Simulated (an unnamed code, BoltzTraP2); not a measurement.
# Carriers in SnS

How do electrons and holes move in SnS? Find the band edges, their curvature and the transport coefficients against doping.

Program: the unnamed code. Level of theory: DFT PBEsol, scalar-relativistic, plane waves, PAW. Results are calculated unless marked as measured.

Report form: the programs' logs are mostly left out.

## Step 1: Set-up

The structure is triclinic, space group P-1 (No. 2). Conventional cell: a = 4.087 Å, b = 4.089 Å, c = 10.956 Å, α = 81.93°, β = 89.34°, γ = 89.99°. Sn has 5 S at 2.55 to 2.93 Å nearest. Nearest to S lie 5 Sn at 2.55 to 2.93 Å. Farther neighbours and most contacts between anions are not listed.

## Step 2: A first look on a coarse mesh

A cheap first run: it tells metal from semiconductor and sets the mesh and the occupations of what follows.

input.yaml

```yaml
crystal:
  lattice:
    - [4.086628, 0.0, 0.0]
    - [0.000636, 4.089161, 0.0]
    - [0.125478, 1.537348, 10.847125]
  atoms:
    - { symbol: Sn, position: [0.25771, 0.30376, 0.365622] }
    - { symbol: Sn, position: [0.74229, 0.69624, 0.634378] }
    - { symbol: S, position: [0.246912, 0.212354, 0.600382] }
    - { symbol: S, position: [0.753088, 0.787646, 0.399618] }
kpoints:
  mp_grid: { grid: [4, 4, 2] }
hamiltonian:
  xc: pbesol
scf:
  occupations: { method: gaussian, width: 0.1 }
output:
  forces: true
  stress: true
  eigenvalues: true
```

Command:

```console
$ dft run input.yaml --threads 2 --pin off --max-ram 5120MiB --backend cpu --events-out ev --progress --plain --runs-dir out
```

Elapsed: 2.1 s, on 2 threads of Intel Xeon Platinum 8375C at 2.90GHz (Ice Lake), shared host; peak memory 0.49 GiB; 4.1 s of CPU time.

A gap read on the k-mesh alone can miss the band edges.

Numbers from this step:

| Item | Value |
| --- | --- |
| free energy | -13670.9383 eV |
| pressure | -0.8343 GPa |
| energy per atom | -3417.7346 eV |
| volume per atom | 45.32 Å³ |
| VBM k | 0, 0, 0 |
| CBM k | 0, 0, -0.5 |
| gap on the ground-state mesh | 1.521 eV |
| direct gap on the ground-state mesh | 1.526 eV |

Force by atom:

| atom | x (eV/Å) | y (eV/Å) | z (eV/Å) | size |
| --- | --- | --- | --- | --- |
| Sn1 | -0.004 | -0.004 | 0.147 | 0.148 |
| Sn2 | 0.004 | 0.004 | -0.147 | 0.148 |
| S3 | -0.004 | -0.005 | 0.073 | 0.073 |
| S4 | 0.004 | 0.005 | -0.073 | 0.073 |

The cell starts near rest (-0.8 GPa), and the mesh shows a gap of 1.52 eV.

## Step 3: Relaxing the structure

Gaps and masses hang on the geometry, which is therefore relaxed at this level first.

input.yaml, the sections that differ from step 2:

```yaml
kpoints:
  mp_grid: { grid: [8, 8, 4] }
scf:
  occupations: { method: gaussian, width: 0.02 }
relax:
  adjacent_minimum: "off"
  f_tol: 0.005
  max_steps: 80
  cell: { stress_tol: 0.05 }
# crystal, hamiltonian, output: as in step 2
```

Run time: 79 s. Hardware: 2 threads; peak memory 0.82 GiB; 2.6 min of CPU time.

Step by step:

| step | energy less that of the first step (eV) | largest force component (eV/Å) | pressure (GPa) | volume (Å³) |
| --- | --- | --- | --- | --- |
| 1 | 0.0000 | 0.1214 | -0.71 | 181.27 |
| 2 | 0.0188 | 0.3030 | 1.20 | 175.15 |
| 3 | -0.0181 | 0.0416 | 0.06 | 178.55 |
| 4 | -0.0183 | 0.0230 | 0.08 | 178.05 |
| 5 | -0.0184 | 0.0062 | 0.02 | 178.20 |
| 6 | -0.0185 | 0.0006 | 0.00 | 178.14 |
| 7* | -0.0182 | 0.0007 | 0.00 | 178.14 |

Relaxation steps marked * repeat the geometry before them on a plane-wave basis chosen anew for their cell, so energy and pressure can jump there. Relaxation step 2 was tried and not accepted.

The run keeps the 2 symmetry operations that it works with, so distortions that break them were not tested.

| cell as run | before | after | change |
| --- | --- | --- | --- |
| a (Å) | 4.087 | 4.057 | -0.7 % |
| b (Å) | 4.089 | 4.057 | -0.8 % |
| α (°) | 81.93 | 81.89 | -0.1 % |
| β (°) | 89.34 | 89.24 | -0.1 % |

The atoms that moved most (Å, along periodic axes as changes of fractional coordinates times the final cell, across vacuum about the mean position):

| atom | dx | dy | dz | length |
| --- | --- | --- | --- | --- |
| S3 | -0.002 | -0.003 | 0.053 | 0.053 |
| S4 | 0.002 | 0.003 | -0.053 | 0.053 |
| Sn1 | -0.011 | -0.010 | 0.045 | 0.048 |
| Sn2 | 0.011 | 0.010 | -0.045 | 0.048 |

Final coordinates:

```xyz
4
Lattice="4.0568 -0.0003 0.0037 0.0003 4.0568 0.0034 0.1344 1.5342 10.8256" Properties=species:S:1:pos:R:3
Sn    1.0837    1.7832    4.0027
Sn    3.1078    3.8075    6.8301
S     1.0803    1.7802    6.5565
S     3.1111    3.8105    4.2763
```

This step gave:

```yaml
free_energy: -13670.9099 eV
pressure: -3.99e-4 GPa
energy_per_atom: -3417.7275 eV
volume_per_atom: 44.54 Å³
vbm_k: 0, 0.375, -0.25
cbm_k: 0, 0.375, 0.25
gap_on_the_ground_state_mesh: 1.282 eV
direct_gap_on_the_ground_state_mesh: 1.282 eV
```

The relaxation ends with a largest force component of 7.3e-4 eV/Å.

## Step 4: Tighter thresholds

The runs that follow take small differences, which need a base closer to rest than an ordinary relaxation gives.

input.yaml

```yaml
crystal:
  lattice:
    - [4.0567740108, -0.0003142628, 0.0037405203]
    - [0.0003168963, 4.0568200853, 0.0034090934]
    - [0.134371577, 1.5342211787, 10.8256167133]
  atoms:
    - { symbol: Sn, position: [0.2548593222, 0.2998248691, 0.3695582714] }
    - { symbol: Sn, position: [0.7451406778, 0.7001751309, 0.6304417286] }
    - { symbol: S, position: [0.2462346929, 0.2098543217, 0.6054917405] }
    - { symbol: S, position: [0.7537653071, 0.7901456783, 0.3945082595] }
kpoints:
  mp_grid: { grid: [8, 8, 4] }
hamiltonian:
  xc: pbesol
scf:
  occupations: { method: fixed }
output:
  forces: true
  stress: true
  eigenvalues: true
relax:
  adjacent_minimum: "off"
  f_tol: 0.001
  max_steps: 60
  cell: { stress_tol: 0.01 }
```

Elapsed: 33 s, on 2 threads; peak memory 0.79 GiB; 64 s of CPU time.

Little changed from the start: no atom moved by 0.005 Å and no cell edge by 0.1 %.

Numbers from this step:

```
pressure : -3.96e-4 GPa
```

## Step 5: Band mesh and path

Transport needs the bands over the whole zone. They are solved at fixed density on 12×12×4 points, with empty bands.

input.yaml, the sections that differ from step 4:

```yaml
kpoints:
  mp_grid: { grid: [8, 8, 4] }
  band_path:
    path:
      - [[0.0, 0.0, 0.0], [-0.5, 0.0, 0.0]]
      - [[0.0, -0.5, 0.0], [0.0, 0.0, 0.0], [0.0, 0.0, 0.5]]
      - [[0.5, 0.5, 0.5], [0.0, 0.0, 0.0], [0.0, 0.5, 0.5]]
      - [[0.5, 0.0, 0.5], [0.0, 0.0, 0.0], [-0.5, 0.5, 0.0]]
    npoints: 8
scf:
  occupations: { method: gaussian, width: 0.01 }
  n_extra_bands: 10
output:
  eigenvalues: true
  boltztrap: { nscf_kmesh: [12, 12, 4] }
checkpoint:
  read: start.run
  write: ck
  compress: false
  write_wavefunctions: false
  write_every: 100000
# crystal, hamiltonian: as in step 4
# relax: removed
```

Elapsed: 32 s, on 2 threads; peak memory 0.96 GiB; 64 s of CPU time.

The electronic bands at the labelled points (eV, zero at the Fermi level of the run; v1 is the highest filled band, c1 the lowest empty one):

| point | v4 | v3 | v2 | v1 | c1 | c2 | c3 | c4 |
| --- | --- | --- | --- | --- | --- | --- | --- | --- |
| Γ | -4.12 | -2.70 | -2.70 | -0.90 | 0.81 | 2.79 | 3.00 | 4.14 |
| halfway | -3.40 | -2.42 | -1.32 | -1.29 | 1.32 | 1.64 | 2.40 | 3.14 |
| X | -2.59 | -2.59 | -1.05 | -1.05 | 1.04 | 1.04 | 1.74 | 1.74 |
| jump to Y | -2.59 | -2.59 | -1.05 | -1.05 | 1.04 | 1.05 | 1.74 | 1.74 |
| halfway | -3.40 | -2.42 | -1.32 | -1.29 | 1.31 | 1.64 | 2.40 | 3.13 |
| Γ | -4.12 | -2.70 | -2.70 | -0.90 | 0.81 | 2.79 | 3.00 | 4.14 |
| halfway | -4.12 | -2.70 | -2.70 | -0.90 | 0.73 | 3.00 | 3.12 | 4.14 |
| Z | -4.12 | -2.70 | -2.70 | -0.90 | 0.65 | 3.00 | 3.72 | 4.14 |
| jump to R2 | -4.29 | -4.29 | -2.54 | -2.54 | 3.23 | 3.24 | 3.85 | 3.86 |
| halfway | -3.58 | -2.37 | -2.02 | -0.96 | 1.10 | 2.09 | 2.13 | 3.54 |
| Γ | -4.12 | -2.70 | -2.70 | -0.90 | 0.81 | 2.79 | 3.00 | 4.14 |
| halfway | -3.40 | -2.42 | -1.32 | -1.29 | 1.29 | 1.64 | 2.40 | 3.13 |
| T2 | -2.59 | -2.59 | -1.05 | -1.05 | 1.04 | 1.05 | 1.74 | 1.74 |
| jump to U2 | -2.59 | -2.59 | -1.05 | -1.05 | 1.05 | 1.05 | 1.74 | 1.74 |
| halfway | -3.40 | -2.42 | -1.32 | -1.29 | 1.25 | 1.64 | 2.40 | 3.13 |
| Γ | -4.12 | -2.70 | -2.70 | -0.90 | 0.81 | 2.79 | 3.00 | 4.14 |
| halfway | -3.58 | -2.37 | -2.02 | -0.96 | 1.10 | 2.10 | 2.13 | 3.51 |
| V2 | -4.29 | -4.29 | -2.54 | -2.54 | 3.24 | 3.25 | 3.84 | 3.84 |

The path shows a direct gap of 1.28 eV (valence top between U2 and Γ, conduction bottom between U2 and Γ).

## Step 6: Search between mesh points

An extremum need not lie on a mesh point. Small steps around each candidate give slope and curvature, and a Newton step moves towards the true extremum.

input.yaml, the sections that differ from step 5:

```yaml
kpoints:
  mp_grid: { grid: [8, 8, 4] }
output:
  eigenvalues: true
  eigenstates:
    kpoints:
      - [0.0, 0.416666667, 0.25]
      - [0.041670348, 0.416669922, 0.251380237]
      - [-3.228e-06, 0.458337488, 0.265759204]
      - [3.8422e-05, 0.416701684, 0.361198507]
      - [0.029463103, 0.446134688, 0.262119415]
      - [0.029467668, 0.387203248, 0.239832535]
      - [0.029492554, 0.416693729, 0.329605193]
      - [0.029438217, 0.416644207, 0.172346757]
      [... 68 more points cut here ...]
# crystal, hamiltonian, scf, checkpoint: as in step 5
```

The job ended after 17 s (2 threads; peak memory 0.81 GiB).

## Step 7: Search between mesh points

input.yaml, the sections that differ from step 6:

```yaml
output:
  eigenvalues: true
  eigenstates:
    kpoints:
      - [-9.4e-07, 0.403307173, 0.24457398]
      - [0.013889176, 0.403308258, 0.245034059]
      - [-2.016e-06, 0.417197447, 0.249827048]
      - [1.1867e-05, 0.403318845, 0.281640149]
      - [0.009820094, 0.413129847, 0.248613785]
      - [0.009821616, 0.393486033, 0.241184825]
      - [0.009829911, 0.403316194, 0.271109044]
      - [0.009811799, 0.403299686, 0.218689565]
      [... 68 more points cut here ...]
# crystal, kpoints, hamiltonian, scf, checkpoint: as in step 6
```

It took 17 s on 2 threads; peak memory 0.79 GiB; 34 s of CPU time.

## Step 8: Curvature at the band edges

Central differences along 13 directions give the curvature at each extremum. Two step lengths are used, which the caption names.

input.yaml, the sections that differ from step 7:

```yaml
output:
  eigenvalues: true
  eigenstates:
    kpoints:
      - [-1.391e-06, 0.401569367, 0.242787168]
      - [0.005163854, 0.40156977, 0.242958255]
      - [-1.791e-06, 0.40673467, 0.244740599]
      - [3.372e-06, 0.401573707, 0.256570771]
      - [0.003650706, 0.405222073, 0.244289429]
      - [0.003651272, 0.397917231, 0.241526861]
      - [0.003654357, 0.401572721, 0.252654624]
      - [0.003647621, 0.401566583, 0.233161666]
      [... 257 more points cut here ...]
# crystal, kpoints, hamiltonian, scf, checkpoint: as in step 7
```

Wall time 29 s (2 threads); peak memory 0.94 GiB; 58 s of CPU time.

Numbers from this step:

```yaml
gap: 1.217 eV
least_direct_gap_at_the_extrema: 1.223 eV
```

Principal masses from central differences at 0.008 and 0.03 1/Å; none where several bands meet, where no mass tensor could be fitted or where the gap at the point is too small for a parabola; further search points (duplicates, points on the flank of a listed extremum, points without a mass tensor) are left out. Band extrema:

| band | point | k1 | k2 | k3 | valleys in the zone | degeneracy | E - E_VBM (eV) | direct gap there (eV) | m1 (m_e) | m2 (m_e) | m3 (m_e) | DOS mass of one valley (m_e) | conductivity mass (m_e) | non-parabolicity (1/eV) |
| --- | --- | --- | --- | --- | --- | --- | --- | --- | --- | --- | --- | --- | --- | --- |
| conduction | (0,0.4,0.24) | 0 | 0.4016 | 0.2428 | 2 | 1 | 1.217 | 1.226 | 0.137 | 0.149 | 40.2 | 0.935 | 0.213 | - |
| conduction | Z | 0 | 0 | -0.5 | 1 | 1 | 1.274 | 1.549 | 0.928 | 1.1 | 1.1 | 1.04 | 1.03 | - |
| valence | (0,0.39,-0.31) | 0 | 0.3928 | -0.3061 | 2 | 1 | 0 | 1.225 | 0.119 | 0.159 | 22.4 | 0.751 | 0.204 | 0.98 |
| valence | (0.39,0,-0.49) | 0.3925 | 0 | -0.4859 | 2 | 1 | -9.00e-4 | 1.223 | 0.119 | 0.159 | 33.6 | 0.86 | 0.204 | 0.95 |

Cartesian directions of the cell. Directional masses, by row:

| band | point | branch from the edge | offset from the edge (eV) | m along 100 (m_e) | m along 010 (m_e) | m along 001 (m_e) | m along 110 (m_e) | m along 101 (m_e) | m along 011 (m_e) | m along 111 (m_e) |
| --- | --- | --- | --- | --- | --- | --- | --- | --- | --- | --- |
| conduction | (0,0.4,0.24) | 1 | 0 | 0.149 | 0.136 | 43.8 | 0.143 | 0.296 | 0.271 | 0.213 |
| conduction | Z | 1 | 0 | 1.1 | 1.1 | 0.929 | 1.1 | 1.01 | 1.01 | 1.03 |
| valence | (0,0.39,-0.31) | 1 | 0 | 0.119 | 0.159 | 25 | 0.136 | 0.236 | 0.315 | 0.203 |
| valence | (0.39,0,-0.49) | 1 | 0 | 0.159 | 0.119 | 37.7 | 0.136 | 0.315 | 0.237 | 0.204 |

The refined gap is 1.217 eV, 65 meV under the value on the ground-state mesh, which misses an extremum.

(Continued in part 2 of 2.)

[Launcher and loader lines and one remark on files are left out of these logs.]

[Logs are printed without paths, hosts, clocks, repeated set-up lines and the standing remarks that a program may print on its own settings, such as how far it seeks lower states.]

[Hosts, paths, dates, database ids (printed as entryN), source tags and the programs' standing remarks are cut or masked in the printed files.]
